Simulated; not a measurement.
# CdTe: what the settings do to the optical spectrum

How far do the settings move the optical read-outs of CdTe? The cell comes from an older database entry, whose edges can differ from later determinations, mostly by under a per cent.

Main program and level: unnamed code; DFT, PBE, plane-wave PAW, default files, scalar-relativistic, independent-particle optical response without local fields.

The database entry behind the starting cell differs from later determinations by our own check (an axis about 1.1 % short against later determinations), so it need not match the best structure at ambient conditions.

## 1. The starting structure

Symmetry: F-43m, No. 216, cubic system. The conventional cell has a = 6.410 Å, b = 6.410 Å, c = 6.410 Å, α = 90.00°, β = 90.00°, γ = 90.00°. Nearest to Te lie 4 Cd at 2.78 Å. Nearest to Cd lie 4 Te at 2.78 Å. Farther neighbours and most contacts between anions are not listed.

## 2. Spectrum

The spectrum is a sum over vertical transitions between filled and empty bands at the fixed density, so many empty bands are needed.

Input file input.yaml:

```yaml
crystal:
  lattice:
    - [0.0, 3.205, 3.205]
    - [3.205, 0.0, 3.205]
    - [3.205, 3.205, 0.0]
  atoms:
    - { symbol: Te, position: [0.75, 0.75, 0.75] }
    - { symbol: Cd, position: [0.0, 0.0, 0.0] }
kpoints:
  mp_grid: { grid: [7, 7, 7] }
scf:
  occupations: { method: fixed }
hamiltonian:
  xc: pbe
  pseudopotentials: { kind: paw }
output:
  optics:
    e_range: [0, 14]
    de: 0.05
    sigma: 0.1
    nscf_kmesh: { grid: [6, 6, 6] }
    bands: { spectra_wanted_up_to: 14 }
```

Launch:

```bash
dft run input.yaml --threads 4 --pin off --max-ram 8192MiB --backend cpu --events-out ev --progress --plain --runs-dir out
```

Numbers of over 12 decimals in the logs are rounded to 6 here.

The log of the run:

```text
[...]
Crystal: 2 atoms, lattice volume = 65.844 Å³
Basis set: ecut = 420 eV, 1243 PW (Γ)
Bands: 22, of which v1, the nominal top of the filled ones, is band 18 counted from 1 (17 counted from 0)
[...]
Space group: F-43m (ITA 216), of the structure as read, at distance tolerance 4.0e-5 Å
k-points: 20 of 343 (time reversal used)
[...]
preconditioner: auto → none  [insulator: Δε(μ)=0.855 eV  Ē_g=11.552 eV  n_scr=14 (ndim 8)  ℏωp=19.4 eV  f_vac=0.179  ε∞_Penn≈3.8]
[...]
SCF 1 converged in 8 iterations: F = -15235.257238 eV  dr2 = 3.34e-12
[...]
SCF converged after 8 iterations
Free energy (F): -15235.257238 eV
[...]
Fermi energy:    7.939282 eV
[...]
(head of the table of spectra)
# eps_inf(xx yy zz) = 9.001690 9.001690 9.001690
# eps_inf_bands = all
# eps_inf_summed_bands(xx yy zz) = 8.859225 8.859225 8.859225
# eps_inf_completed(xx yy zz) = 9.001690 9.001690 9.001690
# k_sum = mesh_cells
# eps2_relative_error = 0.0037
# eps_inf_relative_error = 0.0037
# f_sum_n_eff(xx yy zz) = 15.108601 15.108601 15.108601 of n_electrons = 36.000000
# f_sum_n_eff_momentum_only(xx yy zz) = 8.891388 8.891388 8.891388
# n_bands = 39
# n_bands_set_by = photon_energy
# valid_up_to_ev = 22.390806
# evaluated_top_ev = 128.250000
# all_electron_strengths = true
# band_completion = completed
# lanczos_steps = 8
# wanted_up_to_ev = 14.000000
# change_inside_cells = 0.0005 (estimated)
```

It took 6.2 s on 4 threads of Arm Neoverse V2, shared host; peak memory 0.62 GiB; 22 s of CPU time.

Read-outs, printed or worked out from the files:

```
electronic dielectric constant ε∞, mean over x, y and z (by symmetry where fewer were run)                                                          : 9.002
absorption onset, first axis (α over 10⁴ cm⁻¹, or the direct gap if that lies higher)                                                               : 0.9508 eV
main peak of Im epsilon, first axis                                                                                                                 : 4.532 eV
photocurrent from vertical transitions in a film 500 nm thick on a perfect mirror (two passes), AM1.5G, no front reflection, all carriers collected : 48.82 mA/cm²
least direct gap on the mesh                                                                                                                        : 0.8728 eV
bands summed                                                                                                                                        : 39
spectra valid up to                                                                                                                                 : 22.39 eV
program's estimate of the k-sum error in Im epsilon                                                                                                 : 0.37 %
electrons in the f-sum                                                                                                                              : 15.11
```

The Im ε, any direction has structure finer than the step of the table below, so its rows give means over 0.5 eV, whole bins alone (the curve runs from 0 to 14 eV). Peaks (eV: height): 2.80: 9.83, 4.55: 22.3, 5.80: 10.8.

The Im ε, any direction by photon energy; means over each step:

```tsv
photon energy (eV)	Im ε, any direction
0.5	0.00139
1.0	0.750
1.5	1.62
2.0	2.37
2.5	5.56
3.0	8.85
3.5	7.20
4.0	7.72
4.5	17.5
5.0	10.2
5.5	7.47
6.0	8.92
6.5	5.56
7.0	4.12
7.5	2.98
8.0	2.04
8.5	1.67
9.0	1.46
9.5	1.24
10.0	0.989
10.5	0.959
11.0	0.943
11.5	0.880
12.0	0.628
12.5	0.641
13.0	0.774
13.5	0.723
```

## 3. Scissors of 0.4 eV

The gap is opened by hand; the transitions move up and the static response falls.

input.yaml: that of step 2 with these lines changed.

```diff
@@ -20,2 +20,3 @@
     sigma: 0.1
+    scissors: 0.4
     nscf_kmesh: { grid: [6, 6, 6] }
```

The log of the run:

```text
[...]
Crystal: 2 atoms, lattice volume = 65.844 Å³
Basis set: ecut = 420 eV, 1243 PW (Γ)
Bands: 22, of which v1, the nominal top of the filled ones, is band 18 counted from 1 (17 counted from 0)
[...]
k-points: 20 of 343 (time reversal used)
[...]
SCF 1 converged in 8 iterations: F = -15235.257238 eV  dr2 = 3.34e-12
[...]
SCF converged after 8 iterations
Free energy (F): -15235.257238 eV
[...]
Fermi energy:    7.939282 eV
[...]
(head of the table of spectra)
# eps_inf(xx yy zz) = 8.212674 8.212674 8.212674
# eps_inf_bands = all
# eps_inf_summed_bands(xx yy zz) = 8.066457 8.066457 8.066457
# eps_inf_completed(xx yy zz) = 8.212674 8.212674 8.212674
# k_sum = mesh_cells
# eps2_relative_error = 0.0037
# eps_inf_relative_error = 0.0037
# f_sum_n_eff(xx yy zz) = 14.740791 14.740791 14.740791 of n_electrons = 36.000000
# f_sum_n_eff_momentum_only(xx yy zz) = 8.777577 8.777577 8.777577
# n_bands = 38
# n_bands_set_by = photon_energy
# valid_up_to_ev = 22.282155
# evaluated_top_ev = 128.300000
# all_electron_strengths = true
# band_completion = completed
# lanczos_steps = 8
# wanted_up_to_ev = 14.000000
# change_inside_cells = 0.0005 (estimated)
```

It took 6 s on 4 threads; peak memory 0.62 GiB.

Numbers from this step:

* electronic dielectric constant ε∞, mean over x, y and z (by symmetry where fewer were run): 8.213
* absorption onset, first axis (α over 10⁴ cm⁻¹, or the direct gap if that lies higher): 1.309 eV
* main peak of Im epsilon, first axis: 4.932 eV
* photocurrent from vertical transitions in a film 500 nm thick on a perfect mirror (two passes), AM1.5G, no front reflection, all carriers collected: 34.80 mA/cm²
* least direct gap on the mesh: 1.273 eV
* bands summed: 38
* spectra valid up to: 22.28 eV
* electrons in the f-sum: 14.74

The Im ε has structure finer than the step of the table below, so its rows give means over 0.5 eV, whole bins alone (the curve runs from 0 to 14 eV). Peaks (eV: height): base run 2.80: 9.83, 4.55: 22.3, 5.80: 10.8; scissors of 0.4 eV 3.20: 9.83, 4.95: 22.3, 6.20: 10.8.

The runs together. Im ε against photon energy; means over each step:

```tsv
photon energy (eV)	base run	scissors of 0.4 eV
0.5	0.00139	0
1.0	0.750	0.0211
1.5	1.62	1.01
2.0	2.37	1.74
2.5	5.56	2.61
3.0	8.85	6.87
3.5	7.20	8.42
4.0	7.72	7.06
4.5	17.5	8.82
5.0	10.2	17.7
5.5	7.47	8.96
6.0	8.92	8.13
6.5	5.56	8.12
7.0	4.12	5.13
7.5	2.98	3.96
8.0	2.04	2.68
8.5	1.67	2.00
9.0	1.46	1.58
9.5	1.24	1.43
10.0	0.989	1.18
10.5	0.959	0.966
11.0	0.943	0.952
11.5	0.880	0.962
12.0	0.628	0.818
12.5	0.641	0.610
13.0	0.774	0.671
13.5	0.723	0.762
```

ε∞ goes from 9.00 to 8.21, the least direct gap goes from 0.873 to 1.27 eV, the onset goes from 0.951 to 1.31 eV and the main peak goes from 4.53 to 4.93 eV, at about the same cost.

## 4. Scissors of 0.8 eV

input.yaml: that of step 3 with these lines changed.

```diff
@@ -20,3 +20,3 @@
     sigma: 0.1
-    scissors: 0.4
+    scissors: 0.8
     nscf_kmesh: { grid: [6, 6, 6] }
```

The log of the run:

```text
[...]
Crystal: 2 atoms, lattice volume = 65.844 Å³
Basis set: ecut = 420 eV, 1243 PW (Γ)
Bands: 22, of which v1, the nominal top of the filled ones, is band 18 counted from 1 (17 counted from 0)
[...]
k-points: 20 of 343 (time reversal used)
[...]
SCF 1 converged in 8 iterations: F = -15235.257238 eV  dr2 = 3.34e-12
[...]
SCF converged after 8 iterations
Free energy (F): -15235.257238 eV
[...]
Fermi energy:    7.939282 eV
[...]
(head of the table of spectra)
# eps_inf(xx yy zz) = 7.595584 7.595584 7.595584
# eps_inf_bands = all
# eps_inf_summed_bands(xx yy zz) = 7.445467 7.445467 7.445467
# eps_inf_completed(xx yy zz) = 7.595584 7.595584 7.595584
# k_sum = mesh_cells
# eps2_relative_error = 0.0037
# eps_inf_relative_error = 0.0037
# f_sum_n_eff(xx yy zz) = 14.324476 14.324476 14.324476 of n_electrons = 36.000000
# f_sum_n_eff_momentum_only(xx yy zz) = 8.653700 8.653700 8.653700
# n_bands = 37
# n_bands_set_by = photon_energy
# valid_up_to_ev = 22.191399
# evaluated_top_ev = 128.500000
# all_electron_strengths = true
# band_completion = completed
# lanczos_steps = 8
# wanted_up_to_ev = 14.000000
# change_inside_cells = 0.0006 (estimated)
```

The job ended after 6.1 s (4 threads; peak memory 0.61 GiB; 22 s of CPU time).

This step gave:

* electronic dielectric constant ε∞, mean over x, y and z (by symmetry where fewer were run): 7.596
* absorption onset, first axis (α over 10⁴ cm⁻¹, or the direct gap if that lies higher): 1.683 eV
* main peak of Im epsilon, first axis: 5.332 eV
* photocurrent from vertical transitions in a film 500 nm thick on a perfect mirror (two passes), AM1.5G, no front reflection, all carriers collected: 22.28 mA/cm²
* least direct gap on the mesh: 1.673 eV
* bands summed: 37
* spectra valid up to: 22.19 eV
* electrons in the f-sum: 14.32

The Im ε has structure finer than the step of the table below, so its rows give means over 0.5 eV, whole bins alone (the curve runs from 0 to 14 eV). Peaks (eV: height): base run 2.80: 9.83, 4.55: 22.3, 5.80: 10.8; scissors of 0.8 eV 3.60: 9.83, 5.35: 22.3, 6.60: 10.8.

The runs together. Table of Im ε by photon energy; means over each step:

```tsv
photon energy (eV)	base run	scissors of 0.8 eV
0.5	0.00139	0
1.0	0.750	0
1.5	1.62	0.108
2.0	2.37	1.23
2.5	5.56	1.87
3.0	8.85	2.95
3.5	7.20	7.97
4.0	7.72	8.02
4.5	17.5	7.00
5.0	10.2	10.9
5.5	7.47	16.5
6.0	8.92	8.08
6.5	5.56	8.73
7.0	4.12	7.34
7.5	2.98	4.78
8.0	2.04	3.79
8.5	1.67	2.42
9.0	1.46	1.96
9.5	1.24	1.52
10.0	0.989	1.40
10.5	0.959	1.13
11.0	0.943	0.956
11.5	0.880	0.940
12.0	0.628	0.971
12.5	0.641	0.757
13.0	0.774	0.605
13.5	0.723	0.708
```

ε∞ goes from 9.00 to 7.60, the least direct gap goes from 0.873 to 1.67 eV, the onset goes from 0.951 to 1.68 eV and the main peak goes from 4.53 to 5.33 eV, at about the same cost.

## 5. Scissors of 1.2 eV

input.yaml: that of step 4 with these lines changed.

```diff
@@ -20,3 +20,3 @@
     sigma: 0.1
-    scissors: 0.8
+    scissors: 1.2
     nscf_kmesh: { grid: [6, 6, 6] }
```

The log of the run:

```text
[...]
Crystal: 2 atoms, lattice volume = 65.844 Å³
Basis set: ecut = 420 eV, 1243 PW (Γ)
Bands: 22, of which v1, the nominal top of the filled ones, is band 18 counted from 1 (17 counted from 0)
[...]
k-points: 20 of 343 (time reversal used)
[...]
SCF 1 converged in 8 iterations: F = -15235.257238 eV  dr2 = 3.34e-12
[...]
SCF converged after 8 iterations
Free energy (F): -15235.257238 eV
[...]
Fermi energy:    7.939282 eV
[...]
(head of the table of spectra)
# eps_inf(xx yy zz) = 7.092652 7.092652 7.092652
# eps_inf_bands = all
# eps_inf_summed_bands(xx yy zz) = 6.943813 6.943813 6.943813
# eps_inf_completed(xx yy zz) = 7.092652 7.092652 7.092652
# k_sum = mesh_cells
# eps2_relative_error = 0.0037
# eps_inf_relative_error = 0.0037
# f_sum_n_eff(xx yy zz) = 14.324476 14.324476 14.324476 of n_electrons = 36.000000
# f_sum_n_eff_momentum_only(xx yy zz) = 8.653700 8.653700 8.653700
# n_bands = 37
# n_bands_set_by = photon_energy
# valid_up_to_ev = 22.591399
# evaluated_top_ev = 128.900000
# all_electron_strengths = true
# band_completion = completed
# lanczos_steps = 8
# wanted_up_to_ev = 14.000000
# change_inside_cells = 0.0006 (estimated)
```

Elapsed: 6 s, on 4 threads; peak memory 0.61 GiB.

Numbers from this step:

```
electronic dielectric constant ε∞, mean over x, y and z (by symmetry where fewer were run)                                                          : 7.093
absorption onset, first axis (α over 10⁴ cm⁻¹, or the direct gap if that lies higher)                                                               : 2.073 eV
main peak of Im epsilon, first axis                                                                                                                 : 5.732 eV
photocurrent from vertical transitions in a film 500 nm thick on a perfect mirror (two passes), AM1.5G, no front reflection, all carriers collected : 12.59 mA/cm²
least direct gap on the mesh                                                                                                                        : 2.073 eV
spectra valid up to                                                                                                                                 : 22.59 eV
```

The Im ε has structure finer than the step of the table below, so its rows give means over 0.5 eV, whole bins alone (the curve runs from 0 to 14 eV). Peaks (eV: height): base run 2.80: 9.83, 4.55: 22.3, 5.80: 10.8; scissors of 1.2 eV 4.00: 9.83, 5.75: 22.3, 7.00: 10.8.

The runs together. Im ε against photon energy; means over each step:

```tsv
photon energy (eV)	base run	scissors of 1.2 eV
0.5	0.00139	0
1.0	0.750	0
1.5	1.62	0
2.0	2.37	0.273
2.5	5.56	1.39
3.0	8.85	2.00
3.5	7.20	3.46
4.0	7.72	8.76
4.5	17.5	7.68
5.0	10.2	7.04
5.5	7.47	13.7
6.0	8.92	14.2
6.5	5.56	7.51
7.0	4.12	9.10
7.5	2.98	6.69
8.0	2.04	4.50
8.5	1.67	3.56
9.0	1.46	2.21
9.5	1.24	1.88
10.0	0.989	1.50
10.5	0.959	1.35
11.0	0.943	1.07
11.5	0.880	0.954
12.0	0.628	0.930
12.5	0.641	0.959
13.0	0.774	0.704
13.5	0.723	0.610
```

ε∞ goes from 9.00 to 7.09, the least direct gap goes from 0.873 to 2.07 eV, the onset goes from 0.951 to 2.07 eV and the main peak goes from 4.53 to 5.73 eV, at about the same cost.

## 6. Scissors of 1.6 eV

input.yaml: that of step 5 with these lines changed.

```diff
@@ -20,3 +20,3 @@
     sigma: 0.1
-    scissors: 1.2
+    scissors: 1.6
     nscf_kmesh: { grid: [6, 6, 6] }
```

The log of the run:

```text
[...]
Crystal: 2 atoms, lattice volume = 65.844 Å³
Basis set: ecut = 420 eV, 1243 PW (Γ)
Bands: 22, of which v1, the nominal top of the filled ones, is band 18 counted from 1 (17 counted from 0)
[...]
k-points: 20 of 343 (time reversal used)
[...]
SCF 1 converged in 8 iterations: F = -15235.257238 eV  dr2 = 3.34e-12
[...]
SCF converged after 8 iterations
Free energy (F): -15235.257238 eV
[...]
Fermi energy:    7.939282 eV
[...]
(head of the table of spectra)
# eps_inf(xx yy zz) = 6.671370 6.671370 6.671370
# eps_inf_bands = all
# eps_inf_summed_bands(xx yy zz) = 6.518803 6.518803 6.518803
# eps_inf_completed(xx yy zz) = 6.671370 6.671370 6.671370
# k_sum = mesh_cells
# eps2_relative_error = 0.0037
# eps_inf_relative_error = 0.0037
# f_sum_n_eff(xx yy zz) = 13.919955 13.919955 13.919955 of n_electrons = 36.000000
# f_sum_n_eff_momentum_only(xx yy zz) = 8.533615 8.533615 8.533615
# n_bands = 36
# n_bands_set_by = photon_energy
# valid_up_to_ev = 22.196558
# evaluated_top_ev = 128.200000
# all_electron_strengths = true
# band_completion = completed
# lanczos_steps = 9
# wanted_up_to_ev = 14.000000
# change_inside_cells = 0.0007 (estimated)
```

Elapsed: 5.9 s, on 4 threads; peak memory 0.61 GiB.

Read-outs, printed or worked out from the files:

| Item | Value |
| --- | --- |
| electronic dielectric constant ε∞, mean over x, y and z (by symmetry where fewer were run) | 6.671 |
| absorption onset, first axis (α over 10⁴ cm⁻¹, or the direct gap if that lies higher) | 2.473 eV |
| main peak of Im epsilon, first axis | 6.132 eV |
| photocurrent from vertical transitions in a film 500 nm thick on a perfect mirror (two passes), AM1.5G, no front reflection, all carriers collected | 6.352 mA/cm² |
| least direct gap on the mesh | 2.473 eV |
| bands summed | 36 |
| spectra valid up to | 22.20 eV |
| electrons in the f-sum | 13.92 |

(Part 1 of 2 ends here.)

[Logs are printed without paths, hosts, clocks, repeated set-up lines and the standing remarks that a program may print on its own settings, such as how far it seeks lower states.]

[Hosts, paths, dates, database ids (printed as entryN), source tags and the programs' standing remarks are cut or masked in the printed files.]
